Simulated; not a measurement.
**Band extrema and thermoelectric coefficients of BaC2**

Aim: where do the bands of BaC2 have their extrema, how heavy are electrons and holes, and what Seebeck coefficient follows?

Main program and level: unnamed code; DFT PBEsol, scalar-relativistic, plane waves, PAW; PAW set soft_1.

### 1. The starting structure

The structure is trigonal, space group R-3m (No. 166). Conventional cell: a = 5.238 Å, b = 5.238 Å, c = 7.458 Å, α = 90.00°, β = 90.00°, γ = 120.00°. Nearest to Ba lie 14 C at 3.08 to 3.56 Å. C has 4 C at 1.27 to 3.26 Å and 7 Ba at 3.08 to 3.56 Å nearest. Farther neighbours are not listed.

### 2. A first look on a coarse mesh

A cheap first run: it tells metal from semiconductor and sets the mesh and the occupations of what follows.

input.yaml

```yaml
crystal:
  lattice:
    - [2.618817, 1.511975, 2.485953]
    - [-2.618817, 1.511975, 2.485953]
    - [0.0, -3.02395, 2.485953]
  atoms:
    - { symbol: Ba, position: [1.0, 0.0, 0.0] }
    - { symbol: C, position: [0.584937, 0.584937, 0.584937] }
    - { symbol: C, position: [0.415063, 0.415063, 0.415063] }
kpoints:
  mp_grid: { grid: [6, 6, 6] }
hamiltonian:
  xc: pbesol
  pseudopotentials: { kind: paw, paw: { folder: soft_1 }, xc_functional: pbe }
scf:
  occupations: { method: gaussian, width: 0.1 }
output:
  forces: true
  stress: true
  eigenvalues: true
```

The run is started by

```
$ dft run input.yaml --threads 4 --pin off --max-ram 10240MiB --backend cpu --events-out ev --progress --plain --runs-dir out
```

Numbers of over 12 decimals in the logs are rounded to 6 here.

Log:

```text
Engine: dft, aarch64-unknown-linux-gnu
Pseudopotentials: kind: paw
Pseudopotential: Ba, paw, valence charge 10, recommended cutoff 420 eV (normal), soft_1/Ba.paw
Pseudopotential: C, paw, valence charge 4, recommended cutoff 420 eV (normal), soft_1/C.paw
Functional definition: PBEsol
  exchange = pbesol_x
  correlation = pbesol_c
Crystal: 3 atoms, lattice volume = 59.060 Å³
Basis set: ecut = 420 eV, 1161 PW (Γ), exchange–correlation on 54×54×54 points (8 copies of the dense FFT grid, shifted against one another)
Bands: 13, of which v1, the nominal top of the filled ones, is band 9 counted from 1 (8 counted from 0)
Symmetry: 12 space group operations
Space group: R-3m (ITA 166), of the structure as read, at distance tolerance 3.9e-5 Å
k-points: 32 of 216
Non-local potential: Ba, projectors of the file, l = 0: 3, l = 1: 2, l = 2: 2, l = 3: 2
Non-local potential: C, projectors of the file, l = 0: 2, l = 1: 2, l = 2: 1
PAW form: soft (Blöchl's): semilocal exchange-correlation on the pseudo side does not see the compensation charge
PAW frozen core: Ba, regenerated for the run's functional, and the local potential with it (the file was generated under x = pbe(κ = 0.804, μ = 0.219515), c = pbe(β = 0.066725))
PAW frozen core: C, regenerated for the run's functional, and the local potential with it (the file was generated under x = pbe(κ = 0.804, μ = 0.219515), c = pbe(β = 0.066725))
PAW one-centre angular grid: Ba, 194 points (default); XC on 64 Gauss nodes
PAW one-centre angular grid: C, 110 points (default); XC on 64 Gauss nodes
Initial density: superposition of atomic densities (chi_scale 0.1, normalization cell, long waves kept (reshape's long-wave potential 0.00 eV rms))
Initial wavefunctions: pseudopotential atomic-orbital guess
Functional: x = pbesol(κ = 0.804, μ = 0.123457), c = pbesol(β = 0.046)
SCF iter   1: F=—  HF=-6356.096710 eV  |F-HF|=—  |Δ(HF+E_count)|=         —  Δρ=6.40e-2  dr2=1.83e0  ethr=3.10e-3  ⟨swp⟩=7.6  Hψ=3174  notcnv=0
preconditioner: auto → none  [insulator: Δε(μ)=2.111 eV  Ē_g=11.881 eV  σ=0.100 eV  W_gap=1.00  n_scr=12 (ndim 8)  ℏωp=19.3 eV  f_vac=0.000  D(μ)=0.00/eV (n_scr^D=0)  ε∞_Penn≈3.6]
SCF iter   2: F=—  HF=-6355.575540 eV  |F-HF|=—  |Δ(HF+E_count)|=   5.21e-1  Δρ=2.39e-2  dr2=1.60e-1  ethr=3.10e-3  ⟨swp⟩=2.4  Hψ=1073  notcnv=0
SCF iter   3: F=—  HF=-6355.547550 eV  |F-HF|=—  |Δ(HF+E_count)|=   2.80e-2  Δρ=5.69e-3  dr2=9.69e-3  ethr=8.91e-4  ⟨swp⟩=2.9  Hψ=803  notcnv=0
SCF iter   4: F=—  HF=-6355.548772 eV  |F-HF|=—  |Δ(HF+E_count)|=   1.22e-3  Δρ=6.82e-4  dr2=1.64e-4  ethr=5.39e-5  ⟨swp⟩=2.0  Hψ=670  notcnv=0
SCF iter   5: F=—  HF=-6355.548956 eV  |F-HF|=—  |Δ(HF+E_count)|=   1.84e-4  Δρ=1.37e-4  dr2=1.00e-5  ethr=9.09e-7  ⟨swp⟩=2.8  Hψ=699  notcnv=0
SCF iter   6: F=—  HF=-6355.548964 eV  |F-HF|=—  |Δ(HF+E_count)|=   7.74e-6  Δρ=1.23e-5  dr2=5.74e-8  ethr=5.56e-10  ⟨swp⟩=6.1  Hψ=2727  notcnv=0
SCF iter   7: F=-6355.548964 eV  HF=-6355.548964 eV  |F-HF|=9.45e-10  |Δ(HF+E_count)|=   2.63e-8  Δρ=1.54e-6  dr2=1.03e-9  ethr=3.19e-10  ⟨swp⟩=3.0  Hψ=1620  notcnv=0
SCF 1 converged in 7 iterations: F = -6355.548964 eV  dr2 = 1.03e-9
  greatest PAW one-centre occupation: 0.955 electrons in one spin orbital (limit 2), on the Ba atom at site 0 (counted from 0), in its partial waves of l = 0
SCF converged after 7 iterations
Free energy (F): -6355.548964 eV
Harris-Foulkes:  -6355.548964 eV  (|F-HF|=9.45e-10)
Internal energy: -6355.548964 eV  (E = F + TS)
E sigma→0 (E₀):  -6355.548964 eV
Fermi energy:    7.501348 eV
--- Per-component energies (eV) ---
  E_band       = -42.076443
  E_kinetic    = 324.138775
  E_local      = -478.714301  (includes V_loc(G=0)·N_el)
  E_nonlocal   = 143.823203
  E_hartree    = 133.170719
  E_xc         = -287.243139
  E_vxc        = -240.063228  (∫ρ·V_xc dr)
  E_paw        = -5301.701387  (= ΣΔE_a)
  E_vpaw       = -57.602455  (= ΣTr[D̂ρ^β])
  E_aug_tail   = 0.000028  (compensation charges beyond the density's cutoff)
  E_ewald      = -889.216501
  E_core_change = 0.193639  (= ΣΔE_core)
  E_smearing   = -0.000000  (= −TS)
  E_closure    = 0.000000  (closes the sum)
  Σ components = -6355.548964   (vs F -6355.548964, Δ=0.00e0)
--- Forces (eV/Å), atoms counted from 1 ---
  atom   1  Ba     0.00000000    -0.00000000     0.00000000
  atom   2  C     -0.00000000     0.00000000     0.04636085
  atom   3  C     -0.00000000    -0.00000000    -0.04636085
  max |Σ_I F_I| component: 7.40e-17 eV/Å
--- Stress (GPa, compression-positive) ---
       -3.278930       0.000000       0.000000
        0.000000      -3.278930      -0.000000
        0.000000      -0.000000      -3.053939
  P = ⅓ Tr σ = -3.2039 GPa (-32.039 kbar)
--- Band table (eV; the first three rows and the last of 32) ---
  k-point 0: bands = [... 5 lower, 4.2967, 4.7338, 5.9609, 5.9609, 8.1840, 8.1840, 12.0842, 12.0842]
  k-point 1: bands = [... 5 lower, 3.7391, 4.9392, 5.8345, 5.9326, 8.4161, 9.0557, 11.8620, 12.3533]
  k-point 2: bands = [... 5 lower, 3.0142, 4.9686, 5.5872, 6.0364, 9.0607, 10.8889, 11.2422, 12.6801]
  k-point 31: bands = [... 5 lower, 2.0407, 3.8453, 3.8453, 6.8238, 13.1692, 13.1692, 13.8140, 13.8140]
```

Wall time 1.6 s (4 threads of Arm Neoverse V1, shared host); peak memory 0.32 GiB; 4.1 s of CPU time.

Numbers from this step:

```yaml
free_energy: -6355.5490 eV
pressure: -3.204 GPa
energy_per_atom: -2118.5163 eV
volume_per_atom: 19.69 Å³/atom
vbm_k: -0.5, -0.5, -0.5
cbm_k: 0, 0, 0
gap_on_the_ground_state_mesh: 1.360 eV
direct_gap_on_the_ground_state_mesh: 2.223 eV
```

The cell starts stretched (-3.2 GPa), and the mesh shows a gap of 1.36 eV.

### 3. Relaxing the structure

Band edges move by tens of meV for each per cent of volume, so cell and ions are relaxed before anything is read from the bands.

input.yaml, the sections that differ from step 2:

```yaml
kpoints:
  mp_grid: { grid: [9, 9, 9] }
scf:
  occupations: { method: gaussian, width: 0.02 }
relax:
  adjacent_minimum: "off"
  f_tol: 0.005
  max_steps: 80
  cell: { stress_tol: 0.05 }
# crystal, hamiltonian, output: as in step 2
```

Log:

```text
[...]
Crystal: 3 atoms, lattice volume = 59.060 Å³
Basis set: ecut = 420 eV, 1161 PW (Γ), exchange–correlation on 54×54×54 points (8 copies of the dense FFT grid, shifted against one another)
Bands: 13, of which v1, the nominal top of the filled ones, is band 9 counted from 1 (8 counted from 0)
Symmetry: 12 space group operations
[...]
k-points: 85 of 729
[...]
SCF iter   1: F=—  HF=-6356.096724 eV  |F-HF|=—  |Δ(HF+E_count)|=         —  Δρ=6.40e-2  dr2=1.83e0  ethr=3.10e-3  ⟨swp⟩=8.8  Hψ=9161  notcnv=0
[...]
SCF iter   7: F=-6355.549005 eV  HF=-6355.549005 eV  |F-HF|=9.34e-10  |Δ(HF+E_count)|=   2.29e-8  Δρ=1.48e-6  dr2=9.32e-10  ethr=3.72e-10  ⟨swp⟩=3.0  Hψ=4388  notcnv=0
SCF 1 converged in 7 iterations: F = -6355.549005 eV  dr2 = 9.32e-10
[...]
relax step   1: F+E_penalty+E_count = -6355.54900500 eV  Δ(F+E_penalty+E_count) = +0.000e0 eV  max|allowed force component| = 4.716e-2 eV/Å  Δτ_max = 0.0000 Å  P = -3.205 GPa  Ω = 59.060 Å³  (7 SCF iters, dr2 threshold 1.00e-7 eV, accepted)
Crystal: 3 atoms, lattice volume = 50.900 Å³
Basis set: ecut = 420 eV, 1003 PW (Γ), exchange–correlation on 54×54×54 points (8 copies of the dense FFT grid, shifted against one another)
[...]
iter 1 solved again at ethr=2.05e-4 eV; its pass at ethr=3.10e-3 eV (dr2=3.69e-2 eV) is discarded
[...]
SCF iter   6: F=-6355.532227 eV  HF=-6355.532227 eV  |F-HF|=3.42e-10  |Δ(HF+E_count)|=   2.75e-8  Δρ=1.31e-6  dr2=5.89e-10  ethr=5.14e-10  ⟨swp⟩=3.4  Hψ=4803  notcnv=0
SCF 2 converged in 6 iterations: F = -6355.532227 eV  dr2 = 5.89e-10
relax step   2: F+E_penalty+E_count = -6355.53222728 eV  Δ(F+E_penalty+E_count) = +1.678e-2 eV  max|allowed force component| = 2.697e-1 eV/Å  Δτ_max = 0.0300 Å  P = +4.962 GPa  Ω = 50.900 Å³  energy of the carried Pulay correction = +6.471e-3 eV  (6 SCF iters, dr2 threshold 3.00e-7 eV, rejected (line search))
Crystal: 3 atoms, lattice volume = 55.501 Å³
Basis set: ecut = 420 eV, 1083 PW (Γ), exchange–correlation on 54×54×54 points (8 copies of the dense FFT grid, shifted against one another)
[...]
SCF iter   7: F=-6355.595104 eV  HF=-6355.595104 eV  |F-HF|=9.09e-12  |Δ(HF+E_count)|=  3.03e-10  Δρ=1.91e-7  dr2=1.26e-11  ethr=1.00e-12  ⟨swp⟩=7.3  Hψ=5703  notcnv=0
SCF 3 converged in 7 iterations: F = -6355.595104 eV  dr2 = 1.26e-11
relax step   3: F+E_penalty+E_count = -6355.59510411 eV  Δ(F+E_penalty+E_count) = -4.610e-2 eV  max|allowed force component| = 7.627e-2 eV/Å  Δτ_max = 0.0083 Å  P = -0.538 GPa  Ω = 55.501 Å³  energy of the carried Pulay correction = +2.709e-3 eV  (7 SCF iters, accepted)
[...]
relax step   4: F+E_penalty+E_count = -6355.59655052 eV  Δ(F+E_penalty+E_count) = -1.446e-3 eV  max|allowed force component| = 2.300e-2 eV/Å  Δτ_max = 0.0002 Å  P = +0.056 GPa  Ω = 54.904 Å³  energy of the carried Pulay correction = +3.180e-3 eV  (6 SCF iters, dr2 threshold 3.00e-7 eV, accepted)
[...]
relax step   5: F+E_penalty+E_count = -6355.59653336 eV  Δ(F+E_penalty+E_count) = +1.715e-5 eV  max|allowed force component| = 1.149e-3 eV/Å  Δτ_max = 0.0006 Å  P = +0.010 GPa  Ω = 54.967 Å³  energy of the carried Pulay correction = +3.130e-3 eV  (6 SCF iters, dr2 threshold 3.31e-8 eV, accepted)
[...]
relax step   6: F+E_penalty+E_count = -6355.59414327 eV  Δ(F+E_penalty+E_count) = +2.390e-3 eV  max|allowed force component| = 2.796e-4 eV/Å  Δτ_max = 0.0000 Å  P = -0.040 GPa  Ω = 54.967 Å³  stress off target by 5.64e-2 GPa  SCF on the basis re-selected at this cell (its energy is not comparable with the rows above)  (6 SCF iters)
[...]
relax step   7: F+E_penalty+E_count = -6355.59414920 eV  Δ(F+E_penalty+E_count) = -5.928e-6 eV  max|allowed force component| = 7.239e-2 eV/Å  Δτ_max = 0.0002 Å  P = -0.094 GPa  Ω = 54.930 Å³  energy of the carried Pulay correction = +3.398e-5 eV  (6 SCF iters, dr2 threshold 7.97e-9 eV, rejected (line search))
[...]
relax step   8: F+E_penalty+E_count = -6355.59417812 eV  Δ(F+E_penalty+E_count) = -3.486e-5 eV  max|allowed force component| = 3.785e-4 eV/Å  Δτ_max = 0.0000 Å  P = -0.014 GPa  Ω = 54.937 Å³  energy of the carried Pulay correction = +2.669e-5 eV  (6 SCF iters, accepted)
[...]
SCF iter   1: F=—  HF=-6355.594144 eV  |F-HF|=—  |Δ(HF+E_count)|=         —  Δρ=1.75e-6  dr2=1.07e-9  ethr=4.16e-7  ⟨swp⟩=3.0  Hψ=12207  notcnv=0
eigensolver tolerance schedule: the retry pair's looser diagonalisation over-reported the residual by 70286.48 of it (diagonalisation noise at an unbounded share of the residual, at the tolerance the schedule requests for it); recorded, not acted on — ethr = c·dr2/N_el stays at c = 1.0e-1
[...]
SCF iter   2: F=—  HF=-6355.594147 eV  |F-HF|=—  |Δ(HF+E_count)|=   3.73e-6  Δρ=1.31e-6  dr2=9.87e-10  ethr=5.92e-12  ⟨swp⟩=3.9  Hψ=2792  notcnv=0
[...]
SCF iter  10: F=-6355.594147 eV  HF=-6355.594147 eV  |F-HF|=0.00e0  |Δ(HF+E_count)|=  1.82e-12  Δρ=3.66e-10  dr2=1.06e-16  ethr=1.00e-12  ⟨swp⟩=3.7  Hψ=3728  notcnv=0
SCF 9 converged in 10 iterations: F = -6355.594147 eV  dr2 = 1.06e-16
relax step   9: F+E_penalty+E_count = -6355.59414724 eV  Δ(F+E_penalty+E_count) = +3.089e-5 eV  max|allowed force component| = 3.780e-4 eV/Å  Δτ_max = 0.0000 Å  P = -0.015 GPa  Ω = 54.937 Å³  stress off target by 2.34e-2 GPa  SCF on the basis re-selected at this cell (its energy is not comparable with the rows above)  (10 SCF iters)
[...]
SCF converged after 10 iterations
Free energy (F): -6355.594147 eV
[...]
Internal energy: -6355.594147 eV  (E = F + TS)
E sigma→0 (E₀):  -6355.594147 eV
Fermi energy:    8.197448 eV
[...]
--- Forces (eV/Å), atoms counted from 1 ---
  atom   1  Ba     0.00000000    -0.00000000     0.00000000
  atom   2  C      0.00000000    -0.00000000    -0.00037797
  atom   3  C     -0.00000000     0.00000000     0.00037797
  max |Σ_I F_I| component: 1.11e-16 eV/Å
--- Stress (GPa, compression-positive) ---
       -0.023391      -0.000000      -0.000000
       -0.000000      -0.023391       0.000000
       -0.000000       0.000000       0.002768
  P = ⅓ Tr σ = -0.0147 GPa (-0.147 kbar)
--- Band table (eV; the first three rows and the last of 85) ---
  k-point 0: bands = [... 5 lower, 5.1171, 5.4545, 6.7665, 6.7665, 8.8062, 8.8062, 12.8852, 12.8852]
  k-point 1: bands = [... 5 lower, 4.7517, 5.6178, 6.6870, 6.7371, 8.9203, 9.2727, 12.7872, 13.0352]
  k-point 2: bands = [... 5 lower, 4.1623, 5.7167, 6.4914, 6.7609, 9.2498, 10.3868, 12.5083, 13.3855]
  k-point 84: bands = [... 5 lower, 2.6461, 4.4365, 4.5197, 7.5883, 13.5570, 14.0652, 14.7258, 15.1143]
--- Relaxed structure (7 steps of the walk, 5 accepted, 2 SCFs on fresh bases) ---
  F+E_penalty+E_count = -6355.59414724 eV   max|allowed force component| = 3.780e-4 eV/Å   (the final SCF, on the basis selected at the relaxed cell)
  cell:  # Å, volume = 54.9368 Å³
    - [2.542513, 1.467921, 2.453277]
    - [-2.542513, 1.467921, 2.453277]
    - [0, -2.935841, 2.453277]
  atoms:
    - { symbol: Ba, position: [1.0, 0.0, 5.551115123125783e-17] }
    - { symbol: C, position: [0.585933, 0.585933, 0.585933] }
    - { symbol: C, position: [0.414067, 0.414067, 0.414067] }
```

Run time: 14 s. Hardware: 4 threads; peak memory 0.39 GiB; 51 s of CPU time.

Relaxation path:

```tsv
step	energy less that of the first step (eV)	largest force component (eV/Å)	pressure (GPa)	volume (Å³)
1	0.0000	0.0472	-3.20	59.06
2	0.0168	0.2697	4.96	50.90
3	-0.0461	0.0763	-0.54	55.50
4	-0.0475	0.0230	0.06	54.90
5	-0.0475	0.0011	0.01	54.97
6*	-0.0451	0.0003	-0.04	54.97
7	-0.0451	0.0724	-0.09	54.93
8	-0.0452	0.0004	-0.01	54.94
9*	-0.0451	0.0004	-0.01	54.94
```

Relaxation steps marked * repeat the geometry before them on a plane-wave basis chosen anew for their cell, so energy and pressure can jump there. Relaxation steps 2, 7 were tried and not accepted.

Forces are held to the 12 operations that the run works with; a distortion that breaks them can't arise in this run.

```tsv
conventional cell, symmetrised	before	after	change
a (Å)	5.238	5.085	-2.9 %
b (Å)	5.238	5.085	-2.9 %
c (Å)	7.458	7.360	-1.3 %
volume (Å³/atom)	19.69	18.31	-7.0 %
```

Final coordinates:

```xyz
3
Lattice="2.5425 1.4679 2.4533 -2.5425 1.4679 2.4533 0.0000 -2.9358 2.4533" Properties=species:S:1:pos:R:3 pbc="T T T"
Ba    2.5425    1.4679    2.4533
C     0.0000    0.0000    4.3124
C     0.0000    0.0000    3.0475
```

This step gave:

* free energy: -6355.5941 eV
* pressure: -0.01467 GPa
* energy per atom: -2118.5314 eV
* volume per atom: 18.31 Å³/atom
* VBM k: 0.4444, 0.4444, -0.4444
* gap on the ground-state mesh: 1.218 eV
* direct gap on the ground-state mesh: 2.040 eV

The relaxation ends with a largest force component of 3.8e-4 eV/Å and a pressure of -0.01 GPa.

### 4. Tight relaxation

The runs that follow take small differences, which need a base closer to rest than an ordinary relaxation gives.

input.yaml, the sections that differ from step 3:

```yaml
crystal:
  lattice:
    - [2.5425132382, 1.4679207025, 2.4532766972]
    - [-2.5425132382, 1.4679207025, 2.4532766972]
    - [0.0, -2.935841405, 2.4532766972]
  atoms:
    - { symbol: Ba, position: [1.0, 0.0, 0.0] }
    - { symbol: C, position: [0.5859334512, 0.5859334512, 0.5859334512] }
    - { symbol: C, position: [0.4140665488, 0.4140665488, 0.4140665488] }
scf:
  occupations: { method: fixed }
relax:
  adjacent_minimum: "off"
  f_tol: 0.001
  max_steps: 60
  cell: { stress_tol: 0.01 }
# kpoints, hamiltonian, output: as in step 3
```

Log:

```text
[...]
Crystal: 3 atoms, lattice volume = 54.937 Å³
Basis set: ecut = 420 eV, 1083 PW (Γ), exchange–correlation on 54×54×54 points (8 copies of the dense FFT grid, shifted against one another)
Bands: 13, of which v1, the nominal top of the filled ones, is band 9 counted from 1 (8 counted from 0)
Symmetry: 12 space group operations
[...]
k-points: 85 of 729
[...]
--- Relaxed structure (3 steps of the walk, 3 accepted, 1 SCFs on fresh bases) ---
[...]
cell:  # Å, volume = 54.9197 Å³
    - [2.541895, 1.467564, 2.453706]
    - [-2.541895, 1.467564, 2.453706]
    - [0, -2.935128, 2.453706]
  atoms:
    - { symbol: Ba, position: [1.000000, 0.0, -5.551115123125783e-17] }
    - { symbol: C, position: [0.585918, 0.585918, 0.585918] }
    - { symbol: C, position: [0.414082, 0.414082, 0.414082] }
[key lines of the parts left out:]
SCF converged after 7 iterations
Free energy (F): -6355.594150 eV
Fermi energy:    7.591644 eV
P = ⅓ Tr σ = -0.0013 GPa (-0.013 kbar)
```

The job ended after 5.7 s (4 threads; peak memory 0.38 GiB; 20 s of CPU time).

Little changed from the start: no atom moved by 0.005 Å and no cell edge by 0.1 %.

Numbers from this step:

* free energy: -6355.5942 eV
* pressure: -0.001258 GPa
* direct gap on the ground-state mesh: 2.039 eV

[end of part 1 of 2]

[Launcher and loader lines and one remark on files are left out of these logs.]

[Logs are printed without paths, hosts, clocks, repeated set-up lines and the standing remarks that a program may print on its own settings, such as how far it seeks lower states.]

[Hosts, paths, dates, database ids (printed as entryN), source tags and the programs' standing remarks are cut or masked in the printed files.]
